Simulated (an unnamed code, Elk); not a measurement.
# How NaTaSe2 (model structure) absorbs and reflects light, part 2 of 2

Aim: the dielectric function of NaTaSe2 (model structure), and the optical constants that follow from it. The structure is a model built here, which may or may not match a known phase. It was built so: All S replaced by Se and V replaced by Ta in the R3m structure of NaVS2. The cell is first relaxed with the unnamed code.

Elk 11.2.3 (patched build); DFT, PBE, all-electron APW+lo, Dirac cores, scalar-relativistic bands, independent-particle optical response without local fields.

So far: Set-up; Relaxation.

### 3. Ground state

First the ground state: is it a metal or has it a gap?

This step: DFT, PBE, all-electron APW+lo, Dirac cores, scalar-relativistic bands, ground state (Elk 11.2.3 (patched build)).

elk.in reads:

```
tasks
  0
  120

xctype
  20

nempty
  14

lorbcnd
  .true.

rgkmax
  7.0

swidth
  0.0018375

maxscl
  100

epsengy
  1e-05

sppath
  './'

avec
  3.373847910488 1.947891999294 14.478648772361
  -3.373847910488 1.947891999294 14.478648772361
  0.000000000000 -3.895783998682 14.478648772348

atoms
  3
  'Ta.in'
  1
  0.998488296300 0.998488296300 0.998488296300   0.000 0.000 0.000
  'Se.in'
  2
  0.593134510700 0.593134510700 0.593134510700   0.000 0.000 0.000
  0.403714880900 0.403714880900 0.403714880900   0.000 0.000 0.000
  'Na.in'
  1
  0.164662312100 0.164662312100 0.164662312100   0.000 0.000 0.000

ngridk
  10 10 10
```

Started as:

```sh
$ OMP_NUM_THREADS=4 elk
```

Numbers of over 12 decimals in the logs are rounded to 6 here.

The log of the run:

```text
┌─────────────────────────┐
│ Elk code version 11.2.3 │
└─────────────────────────┘

All units are atomic (Hartree, Bohr, etc.)

┌─────────────────────────────────────────────────┐
│ Ground-state run starting from atomic densities │
└─────────────────────────────────────────────────┘

Lattice vectors :
   3.373847910       1.947891999       14.47864877
  -3.373847910       1.947891999       14.47864877
   0.000000000      -3.895783999       14.47864877

Reciprocal lattice vectors :
  0.9311601284      0.5376055508      0.1446540444
 -0.9311601284      0.5376055508      0.1446540444
  0.1274998640E-16  -1.075211102      0.1446540444

Unit cell volume      :    570.9126399
Brillouin zone volume :   0.4344801570

Muffin-tin inner radius fraction :   0.1000000000E-01

Nuclei treated as point charges

Species : 1 (Ta)
 parameters loaded from : Ta.in
 name : tantalum
 nuclear charge    :   -73.00000000
 electronic charge :    73.00000000
 atomic mass :    329847.8435
 muffin-tin radius :    2.661543144
 number of radial points in muffin-tin :   1393
 inner part over the whole radius :   0.9950047774E-02
 number on inner part of muffin-tin    :    998
 approximate nuclear radius :   0.1005189763E-03
 number of mesh points to nuclear radius :    520
 atomic positions (lattice), magnetic fields (Cartesian) :
  1 :   0.00000000  0.00000000  0.00000000    0.00000000  0.00000000  0.00000000

Species : 2 (Se)
 parameters loaded from : Se.in
 name : selenium
 nuclear charge    :   -34.00000000
 electronic charge :    34.00000000
 atomic mass :    143935.2749
 muffin-tin radius :    2.281322695
 number of radial points in muffin-tin :    993
 inner part over the whole radius :   0.9966102524E-02
 number on inner part of muffin-tin    :    702
 approximate nuclear radius :   0.7785908700E-04
 number of mesh points to nuclear radius :    344
 atomic positions (lattice), magnetic fields (Cartesian) :
  1 :   0.59464621  0.59464621  0.59464621    0.00000000  0.00000000  0.00000000
  2 :   0.40522658  0.40522658  0.40522658    0.00000000  0.00000000  0.00000000

Species : 3 (Na)
 parameters loaded from : Na.in
 name : sodium
 nuclear charge    :   -11.00000000
 electronic charge :    11.00000000
 atomic mass :    41907.78703
 muffin-tin radius :    2.200000000
 number of radial points in muffin-tin :    793
 inner part over the whole radius :   0.9883648912E-02
 number on inner part of muffin-tin    :    551
 approximate nuclear radius :   0.5574345702E-04
 number of mesh points to nuclear radius :    238
 atomic positions (lattice), magnetic fields (Cartesian) :
  1 :   0.16617402  0.16617402  0.16617402    0.00000000  0.00000000  0.00000000

Total number of atoms per unit cell :    4
Total muffin-tin volume :    223.0440907
 ratio of muffin-tin to unit cell volume :   0.3906798958

Spin treatment :
 spin-unpolarised

Number of Bravais lattice symmetries :   12
Number of crystal symmetries         :    6
Crystal has no inversion symmetry
Complex Hermitian eigensolver will be used

k-point grid :     10    10    10
k-point offset :    0.000000000       0.000000000       0.000000000
k-point set is reduced with full crystal symmetry group
Total number of k-points :      220

Muffin-tin radius times maximum |G+k| :    7.000000000
 using average radius
Maximum |G+k| for APW functions       :    2.971078083
Maximum (1/2)|G+k|²                   :    4.413652487
Maximum |G| for potential and density :    12.00000000
Constant for pseudocharge density :    8
 order of it for each species :   15  15  15
 order of it for pair densities of each species (exact exchange by exxq0 0: 15) :   13   9   8
Radial integration step length :    1

G-vector grid sizes :     60    60    60
Number of G-vectors :    16669

Maximum angular momentum used for
 APW functions            :    8
 outer part of muffin-tin :    6
 inner part of muffin-tin :    2

Total nuclear charge    :   -152.0000000
Total core charge       :    84.00000000
Total valence charge    :    68.00000000
Total excess charge     :    0.000000000
Total electronic charge :    152.0000000

Effective Wigner radius, rₛ :   0.9643007111

Number of empty states         :     56
Total number of valence states :     91
Total number of core states    :     84

Conduction state local-orbitals added automatically
Third-order local-orbitals added for an l without core states : F
Total number of local-orbitals :    261

Exchange-correlation functional :     20     0     0
 Perdew-Burke-Ernzerhof, Phys. Rev. Lett. 77, 3865 (1996)
 gradient requirement :    1
 generalised gradient approximation (GGA)

Smearing type :    3
 Fermi-Dirac
Smearing width :   0.1837500000E-02
Effective electronic temperature (K) :    580.2366081

Mixing type :    3
 Broyden mixing, J. Phys. A: Math. Gen. 17, L317 (1984)

Kohn-Sham potential initialised from atomic data

┌──────────────────────────────┐
│ Self-consistent loop started │
└──────────────────────────────┘

┌─────────────────┐
│ Loop number : 1 │
└─────────────────┘

Energies :
 Fermi                       :     0.153521
 sum of occupied eigenvalues :     -12479.250472911
 electron kinetic            :      22677.901883748
 core electron kinetic       :      21626.658637876
 Coulomb                     :     -42819.851460555
 Coulomb potential           :     -34490.052025180
 nuclear-nuclear             :     -1463.1939905153
 electron-nuclear            :     -48254.944114145
 Hartree                     :      6898.2866441052
 Madelung                    :     -25574.825447965
 xc potential                :     -667.10033147950
 exchange                    :     -499.84614462048
 correlation                 :     -8.170142
 electron entropic           :    -0.44394637038339E-03
 total energy                :     -20649.966307693

Density of states at Fermi energy :    40.19504054
 (states/Hartree/unit cell)

Estimated indirect band gap :   0.8137576869E-03
 from k-point 67 to k-point 55
Estimated direct band gap   :   0.9566144444E-02
 at k-point 172

Charges :
 core                        :    84.00000000
 valence                     :    68.00000000
 interstitial                :    6.338567758
 muffin-tins (core leakage)
  species : 1 (Ta)
   atom 1                    :    70.88025625     (  0.2114445010E-06)
  species : 2 (Se)
   atom 1                    :    32.37494118     (  0.1285619984E-03)
   atom 2                    :    32.37480349     (  0.1286016312E-03)
  species : 3 (Na)
   atom 1                    :    10.03143132     ( -0.9715865801E-07)
 total in muffin-tins        :    145.6614322
 total calculated charge     :    151.9986968
 total charge                :    152.0000000
 error                       :   0.1303197955E-02

┌─────────────────┐
│ Loop number : 2 │
└─────────────────┘

Energies :
 Fermi                       :     0.154180
 sum of occupied eigenvalues :     -12479.208058540
 electron kinetic            :      22677.210452624
 core electron kinetic       :      21626.141950776
 Coulomb                     :     -42819.960171527
 Coulomb potential           :     -34489.792630234
 nuclear-nuclear             :     -1463.1939905153
 electron-nuclear            :     -48255.422844015
 Hartree                     :      6898.6566630034
 Madelung                    :     -25575.063856409
 xc potential                :     -666.62588092910
 exchange                    :     -499.85136284677
 correlation                 :     -8.170264
 electron entropic           :    -0.44217631950555E-03
 total energy                :     -20650.771787822

Density of states at Fermi energy :    39.96171111
 (states/Hartree/unit cell)

Estimated indirect band gap :   0.6970441273E-03
 from k-point 67 to k-point 11
Estimated direct band gap   :   0.9686297863E-02
 at k-point 172

Charges :
 core                        :    84.00000000
 valence                     :    68.00000000
 interstitial                :    6.336677537
 muffin-tins (core leakage)
  species : 1 (Ta)
   atom 1                    :    70.88930144     (  0.2106587900E-06)
  species : 2 (Se)
   atom 1                    :    32.37138488     (  0.1285840977E-03)
   atom 2                    :    32.37117516     (  0.1286229213E-03)
  species : 3 (Na)
   atom 1                    :    10.03146098     ( -0.9715865668E-07)
 total in muffin-tins        :    145.6633225
 total calculated charge     :    151.9986981
 total charge                :    152.0000000
 error                       :   0.1301923096E-02

RMS change in Kohn-Sham potential (target) :   0.4300172522     (  0.1000000000E-05)
Absolute change in total energy (target)   :   0.8054801293     (  0.1000000000E-04)

[... 13 loops left out ...]

┌──────────────────┐
│ Loop number : 16 │
└──────────────────┘

Energies :
 Fermi                       :     0.257760
 sum of occupied eigenvalues :     -12465.397537222
 electron kinetic            :      22681.177816605
 core electron kinetic       :      21626.012686696
 Coulomb                     :     -42822.140472828
 Coulomb potential           :     -34483.229808131
 nuclear-nuclear             :     -1463.1939905153
 electron-nuclear            :     -48266.384526425
 Hartree                     :      6907.4380441125
 Madelung                    :     -25580.525568763
 xc potential                :     -663.34554569618
 exchange                    :     -499.99512327133
 correlation                 :     -8.172533
 electron entropic           :    -0.41224055593926E-03
 total energy                :     -20649.130724386

Density of states at Fermi energy :    35.73768762
 (states/Hartree/unit cell)

Estimated indirect band gap :   0.7998535886E-03
 from k-point 55 to k-point 64
Estimated direct band gap   :   0.1163141133E-01
 at k-point 55

Charges :
 core                        :    84.00000000
 valence                     :    68.00000000
 interstitial                :    6.267929137
 muffin-tins (core leakage)
  species : 1 (Ta)
   atom 1                    :    71.16988422     (  0.1853243035E-06)
  species : 2 (Se)
   atom 1                    :    32.25582856     (  0.1278122219E-03)
   atom 2                    :    32.25533767     (  0.1277927290E-03)
  species : 3 (Na)
   atom 1                    :    10.05102042     ( -0.9715865845E-07)
 total in muffin-tins        :    145.7320709
 total calculated charge     :    151.9987516
 total charge                :    152.0000000
 error                       :   0.1248369972E-02

RMS change in Kohn-Sham potential (target) :   0.2699119421E-06 (  0.1000000000E-05)
Absolute change in total energy (target)   :   0.6147965905E-06 (  0.1000000000E-04)

Convergence targets achieved

┌──────────────────┐
│ Loop number : 17 │
└──────────────────┘

Energies :
 Fermi                       :     0.257760
 sum of occupied eigenvalues :     -12465.397530144
 electron kinetic            :      22681.177828870
 core electron kinetic       :      21626.012697033
 Coulomb                     :     -42822.140478101
 Coulomb potential           :     -34483.229824409
 nuclear-nuclear             :     -1463.1939905153
 electron-nuclear            :     -48266.384519957
 Hartree                     :      6907.4380323719
 Madelung                    :     -25580.525565896
 xc potential                :     -663.34553460414
 exchange                    :     -499.99512311871
 correlation                 :     -8.172533
 electron entropic           :    -0.41224050137071E-03
 total energy                :     -20649.130717259

Density of states at Fermi energy :    35.73768574
 (states/Hartree/unit cell)

Estimated indirect band gap :   0.7998311136E-03
 from k-point 55 to k-point 64
Estimated direct band gap   :   0.1163142588E-01
 at k-point 55

Charges :
 core                        :    84.00000000
 valence                     :    68.00000000
 interstitial                :    6.267929579
 muffin-tins (core leakage)
  species : 1 (Ta)
   atom 1                    :    71.16988400     (  0.1853246943E-06)
  species : 2 (Se)
   atom 1                    :    32.25582845     (  0.1278122309E-03)
   atom 2                    :    32.25533756     (  0.1277927382E-03)
  species : 3 (Na)
   atom 1                    :    10.05102042     ( -0.9715865268E-07)
 total in muffin-tins        :    145.7320704
 total calculated charge     :    151.9987516
 total charge                :    152.0000000
 error                       :   0.1248370068E-02

┌──────────────────────────────┐
│ Self-consistent loop stopped │
└──────────────────────────────┘

Warning : core states of species 2 leak from the muffin-tin :   0.1278122309E-03

Wrote STATE.OUT
```

Read-outs, printed or worked out from the files:

* total energy: -20649 Ha
* Fermi energy: 7.014 eV
* DOS at the Fermi level: 1.313 states/eV/cell

There are states at the Fermi level within the smearing, so the occupations stay smeared and the carriers get a Drude term.

### 4. Independent particles

With the density converged, the vertical transitions are summed over the zone.

This step: DFT, PBE, all-electron APW+lo, Dirac cores, scalar-relativistic bands, independent-particle optical response without local fields (Elk 11.2.3 (patched build)).

Edit elk.in of step 3 so:

```diff
@@ -1,4 +1,10 @@
 tasks
-  0
-  120
+  121
+
+optcomp
+  1 1
+  3 3
+
+intraband
+  .true.
 
@@ -17,9 +23,7 @@
 swidth
-  0.0018375
+  0.0036749
 
-maxscl
-  100
-
-epsengy
-  1e-05
+wplot
+  400 100 0
+  0.0 0.80849
```

Started as:

```sh
$ OMP_NUM_THREADS=4 elk
```

The log of the run:

```text
┌─────────────────────────────────┐
│ Elk code version 11.2.3 started │
└─────────────────────────────────┘

Info(readinput): the functional depends on the density's gradient
 muffin-tin radial points multiplied by    2.00000
 (not where nrmtscf is given)

┌────────────────────┐
│ Current task : 121 │
└────────────────────┘
Info(checkmt): changed muffin-tin radius of species 1 (Ta) from   2.8000 to   2.6615
Info(checkmt): changed muffin-tin radius of species 2 (Se) from   2.4000 to   2.2813

Info(findsymcrys): atomic basis shift (lattice) :
  0.1511703700E-02  0.1511703700E-02  0.1511703700E-02
See GEOMETRY.OUT for new atomic positions

Info(dielectric):
 dielectric tensor written to EPSILON_ij.OUT
 optical conductivity written to SIGMA_ij.OUT
 plasma frequency written to PLASMA_ij.OUT
 for components
  i = 1, j = 1
  i = 3, j = 3

┌──────────────────┐
│ Elk code stopped │
└──────────────────┘
```

Numbers from this step:

```
centre of weight of the strongest loss peak in the window : 18.40 eV
Drude plasma energy, first axis                           : 3.513 eV
```

The Im ε has structure finer than the step of the table below, so its rows give means over 0.5 eV, whole bins alone (the curve runs from 0.330 to 21.9 eV). Peaks (eV: height): E ∥ x 1.54: 8.91, 4.95: 9.54, 5.83: 9.68, 6.33: 9.09, 8.69: 4.62; E ∥ z 5.50: 12.5.

Sum at mesh points, not converged in k. Im ε against photon energy; means over each step:

| photon energy (eV) | E ∥ x | E ∥ z |
| --- | --- | --- |
| 1.0 | 16.9 | 8.64 |
| 1.5 | 7.84 | 4.51 |
| 2.0 | 4.96 | 3.24 |
| 2.5 | 4.56 | 3.42 |
| 3.0 | 4.20 | 3.33 |
| 3.5 | 4.93 | 3.64 |
| 4.0 | 5.49 | 5.84 |
| 4.5 | 6.35 | 7.49 |
| 5.0 | 8.69 | 9.87 |
| 5.5 | 8.17 | 11.9 |
| 6.0 | 8.48 | 11.0 |
| 6.5 | 8.01 | 11.1 |
| 7.0 | 5.95 | 11.0 |
| 7.5 | 4.75 | 9.30 |
| 8.0 | 4.11 | 7.69 |
| 8.5 | 3.90 | 5.66 |
| 9.0 | 3.99 | 3.79 |
| 9.5 | 3.61 | 2.19 |
| 10.0 | 3.00 | 1.95 |
| 10.5 | 2.64 | 1.57 |
| 11.0 | 2.40 | 1.68 |
| 11.5 | 2.15 | 1.66 |
| 12.0 | 1.79 | 1.30 |
| 12.5 | 1.47 | 1.09 |
| 13.0 | 1.43 | 1.04 |
| 13.5 | 1.13 | 1.05 |
| 14.0 | 1.06 | 1.17 |
| 14.5 | 0.954 | 0.869 |
| 15.0 | 0.889 | 0.762 |
| 15.5 | 0.782 | 0.686 |
| 16.0 | 0.559 | 0.613 |
| 16.5 | 0.503 | 0.493 |
| 17.0 | 0.423 | 0.455 |
| 17.5 | 0.374 | 0.406 |
| 18.0 | 0.369 | 0.388 |
| 18.5 | 0.292 | 0.313 |
| 19.0 | 0.278 | 0.302 |
| 19.5 | 0.272 | 0.262 |
| 20.0 | 0.242 | 0.237 |
| 20.5 | 0.229 | 0.236 |
| 21.0 | 0.264 | 0.244 |
| 21.5 | 0.261 | 0.237 |

Values under 1 per cm are given as 1; sum at mesh points, not converged in k. The absorption coefficient by photon energy:

| photon energy (eV) | E ∥ x (1/cm) | E ∥ z (1/cm) |
| --- | --- | --- |
| 0.99 | 4.4e5 | 1.7e5 |
| 1.98 | 3.2e5 | 1.1e5 |
| 3.03 | 2.9e5 | 1.8e5 |
| 4.02 | 4.8e5 | 4.1e5 |
| 5.01 | 9.2e5 | 8.2e5 |
| 6.00 | 1.2e6 | 1.2e6 |
| 6.99 | 1.4e6 | 1.7e6 |
| 7.98 | 1.4e6 | 2.0e6 |
| 9.02 | 1.3e6 | 2.1e6 |
| 10.01 | 1.6e6 | 1.7e6 |
| 11.00 | 1.6e6 | 1.5e6 |
| 11.99 | 1.7e6 | 1.5e6 |
| 12.98 | 1.5e6 | 1.3e6 |
| 14.03 | 1.4e6 | 1.5e6 |
| 15.02 | 1.4e6 | 1.3e6 |
| 16.01 | 1.2e6 | 1.2e6 |
| 17.00 | 9.8e5 | 1.0e6 |
| 17.99 | 8.0e5 | 8.8e5 |
| 18.98 | 5.2e5 | 6.5e5 |
| 20.02 | 4.3e5 | 4.4e5 |
| 21.01 | 4.3e5 | 4.3e5 |

Sum at mesh points, not converged in k. Reflectivity at normal incidence against photon energy; read off at these points:

| photon energy (eV) | E ∥ x (%) | E ∥ z (%) |
| --- | --- | --- |
| 0.50 | 81.2 | 60.7 |
| 1.00 | 72.5 | 35.7 |
| 1.50 | 44.4 | 21.3 |
| 2.00 | 31.2 | 19.9 |
| 2.50 | 22.6 | 23.1 |
| 3.00 | 20.5 | 24.1 |
| 3.50 | 25.6 | 27.8 |
| 4.00 | 26.6 | 30.9 |
| 4.50 | 27.9 | 33.4 |
| 5.00 | 35.9 | 36.6 |
| 5.50 | 33.1 | 40.6 |
| 6.00 | 37.1 | 38.5 |
| 6.50 | 42.0 | 39.4 |
| 7.00 | 40.1 | 45.9 |
| 7.50 | 36.0 | 47.9 |
| 8.00 | 39.6 | 51.5 |
| 8.50 | 26.8 | 54.3 |
| 9.00 | 31.4 | 62.0 |
| 9.35 | 39.3 | 65.0 |
| 9.41 | 37.8 | 66.1 |
| 9.50 | 35.1 | 65.2 |
| 9.90 | 42.9 | 55.2 |
| 10.00 | 41.8 | 53.8 |
| 10.50 | 33.4 | 56.1 |
| 11.00 | 38.1 | 41.1 |
| 11.50 | 36.4 | 44.5 |
| 12.00 | 42.2 | 45.6 |
| 12.50 | 37.4 | 45.6 |
| 13.00 | 37.5 | 38.7 |
| 13.50 | 37.8 | 33.3 |
| 14.00 | 34.3 | 34.1 |
| 14.50 | 35.5 | 41.7 |
| 14.58 | 35.8 | 42.9 |
| 15.00 | 33.6 | 35.5 |
| 15.50 | 33.3 | 36.0 |
| 15.90 | 41.4 | 35.6 |
| 16.00 | 40.2 | 36.4 |
| 16.50 | 33.4 | 37.2 |
| 17.00 | 32.9 | 32.2 |
| 17.50 | 28.7 | 28.7 |
| 18.00 | 24.0 | 27.5 |
| 18.50 | 21.1 | 26.3 |
| 19.00 | 13.8 | 18.8 |
| 19.50 | 12.0 | 16.9 |
| 20.00 | 9.48 | 12.7 |
| 20.50 | 6.89 | 10.3 |
| 21.00 | 5.44 | 7.42 |
| 21.50 | 5.10 | 7.52 |

Sum at mesh points, not converged in k. The loss function −Im 1/ε at q → 0 by energy loss; read off at these points:

| energy loss (eV) | E ∥ x | E ∥ z |
| --- | --- | --- |
| 1.0 | 0.0323 | 0.0865 |
| 2.0 | 0.230 | 0.0668 |
| 3.0 | 0.139 | 0.0493 |
| 4.0 | 0.102 | 0.0523 |
| 5.0 | 0.0922 | 0.0633 |
| 6.0 | 0.128 | 0.0960 |
| 7.0 | 0.160 | 0.0922 |
| 8.0 | 0.208 | 0.102 |
| 9.0 | 0.264 | 0.106 |
| 10.0 | 0.260 | 0.215 |
| 11.0 | 0.322 | 0.378 |
| 12.0 | 0.347 | 0.398 |
| 13.0 | 0.475 | 0.623 |
| 14.0 | 0.705 | 0.616 |
| 15.0 | 0.814 | 0.878 |
| 16.0 | 1.17 | 1.14 |
| 17.0 | 2.00 | 1.89 |
| 17.7 | 2.81 | 2.28 |
| 18.0 | 2.72 | 2.53 |
| 18.5 | 3.28 | 3.34 |
| 18.6 | 3.31 | 3.41 |
| 19.0 | 2.56 | 3.03 |
| 20.0 | 1.83 | 2.41 |
| 21.0 | 1.15 | 1.46 |

From ε follow the optical constants at some laser and lamp lines:

| wavelength (nm) | n x | k x | R (%) x | 1/α x | n z | k z | R (%) z | 1/α z |
| --- | --- | --- | --- | --- | --- | --- | --- | --- |
| 1550 | 2.27 | 5.338 | 76.8 | 23 nm | 2.07 | 2.244 | 42.6 | 55 nm |
| 1064 | 1.51 | 3.755 | 70.4 | 23 nm | 2.32 | 1.735 | 33.9 | 49 nm |
| 633 | 1.34 | 1.691 | 35.6 | 30 nm | 2.41 | 0.606 | 19.6 | 83 nm |
| 405 | 2.15 | 0.914 | 20.1 | 35 nm | 2.82 | 0.575 | 24.4 | 56 nm |
| 365 | 2.47 | 0.913 | 23.2 | 32 nm | 2.98 | 0.498 | 25.9 | 58 nm |
| 248 | 2.63 | 1.797 | 35.9 | 11 nm | 3.18 | 1.610 | 36.6 | 12 nm |
| 193 | 1.97 | 2.157 | 41.5 | 7.1 nm | 2.46 | 2.111 | 40.1 | 7.3 nm |

A polished face would reflect 23 % of daylight and look grey (CIE x = 0.322, y = 0.328 under D65).

### 5. Results

| Property | Result |
| --- | --- |
| Drude plasma energy, first axis | 3.51 eV |
| centre of weight of the strongest loss peak in the window, first axis | 18.4 eV |

**Reading.** At this level (PBE, independent particles) NaTaSe2 is a metal with a Drude plasma energy of 3.5 eV along x and 1.7 eV along z. The mesh is too coarse to trust the carriers' weight, the reflectivity or the colour to better than tens of per cent. The cell shrank by 1.1 % in volume. Along x the bare Drude plasma energy is 3.5 eV; Re ε first rises through zero at 2.03 eV, far lower, because interband transitions screen the carriers. Im ε is 4.2 there, so the loss peak at that energy is weak. A polished face would reflect 23 % of daylight and look grey (CIE x = 0.322, y = 0.328 under D65). The carriers' damping of 0.1 eV is typed, not computed; at 0.8 eV the carriers give 10 % of Im ε along the first axis; the rest comes from the sum over bands, which at low energy also holds close bands and the noise of the mesh. The run has no spin polarisation; magnetic order or correlation, untested here, could change the spectrum. Spin-orbit coupling is left out although heavy atoms are present. The sum runs over mesh points 0.21 Å⁻¹ apart with no interpolation, so peaks are partly noise of the mesh, and the Drude plasma energy, a sum over the Fermi surface, isn't converged. Besides steps told in other documents, this task had 1 step that ran out of time; those not told in a step above aren't shown.

[Machine, clock and banner lines and Python warnings are left out of the logs.]

[Logs are printed without paths, hosts, clocks, repeated set-up lines and the standing remarks that a program may print on its own settings, such as how far it seeks lower states.]

[Hosts, paths, dates, database ids (printed as entryN), source tags and the programs' standing remarks are cut or masked in the printed files.]
